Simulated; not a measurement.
## EuCuAs: which magnetic order is lowest: cost of one run

PBEsol with U = 6 eV on Eu f; plane-wave spin-polarised DFT, collinear, default PAW files, self-consistent single point. The cell holds 12 atoms.

This order needs a doubled cell of 12 atoms.

Input file input.yaml:

```yaml
crystal:
  lattice:
    - [4.1987926088, 0.0, 0.0]
    - [-2.0993963044, 3.6362610644, 0.0]
    - [0.0, 0.0, 16.6679927]
  atoms:
    - { symbol: Eu, position: [0.0, 0.0, 0.25], spin: 7.0 }
    - { symbol: Eu, position: [0.0, 0.0, 0.75], spin: -7.0 }
    - { symbol: Eu, position: [0.0, 0.0, 0.0], spin: 7.0 }
[... 3 atom lines left out ...]
    - { symbol: Cu, position: [0.33333333, 0.66666667, 0.375] }
    - { symbol: Cu, position: [0.33333333, 0.66666667, 0.875] }
    - { symbol: As, position: [0.33333333, 0.66666667, 0.125] }
    - { symbol: As, position: [0.33333333, 0.66666667, 0.625] }
    - { symbol: As, position: [0.66666667, 0.33333333, 0.375] }
    - { symbol: As, position: [0.66666667, 0.33333333, 0.875] }
magnetization:
  spin_polarized: true
kpoints:
  mp_grid: { grid: [10, 10, 2] }
hamiltonian:
  xc: pbesol
  hubbard:
    sites: [{ species: Eu, l: f, u_eff: 6.0 }]
    projectors: ortho-atomic
scf:
  occupations: { method: fermi_dirac, width: 0.1 }
checkpoint:
  write: ground.run
  compress: false
  write_wavefunctions: false
  write_every: 100000
```

On the command line:

```console
> dft run input.yaml --threads 4 --pin off --max-ram 15360MiB --backend cpu --events-out ev --progress --plain --runs-dir out
```

The cutoff in use is 420 eV. For reference, a run of the same kind (12 atoms, 54 k-points, 140 bands, 4,925 plane waves and two spins; 20 SCF cycles) took 5.5 min and 3.2 GiB on the same hardware.

**Question.** How long does this run take on 4 threads of Arm Neoverse V1, shared host, and how much memory does it need?

A cutoff of 420 eV is a sphere of radius 10.5 Å⁻¹, so a cell of 254 Å³ holds about V·G³/6π² = 4,973 plane waves. Symmetry cuts the 10×10×2 mesh from 200 to 28 points. The run has 28 k-points, 140 bands, 4,909 plane waves and two spins. Taking the work of a cycle as k-points × spins × bands × plane waves, that is 0.52 times the reference, or 2.8 min at the reference's 20 cycles. The run needed 23 SCF cycles, which makes it about 3.3 min. One copy of the wavefunctions takes 0.57 GiB at 16 bytes a coefficient, against 1.1 GiB in the reference; grids, projectors and work arrays come on top. Measured: about 3.9 min, with a peak of 2.3 GiB. The estimate holds within 25 %.

[Logs and program files are shortened in this print: banners, set-up blocks, solver, clock and traceback lines can be left out without a mark of their own.]

[Logs are printed without paths, hosts, clocks, repeated set-up lines and the standing remarks that a program may print on its own settings, such as how far it seeks lower states.]

[Hosts, paths, dates, database ids (printed as entryN), source tags and the programs' standing remarks are cut or masked in the printed files.]

[Where a cell is said to come from a database of computed structures, the database is the Materials Project.]
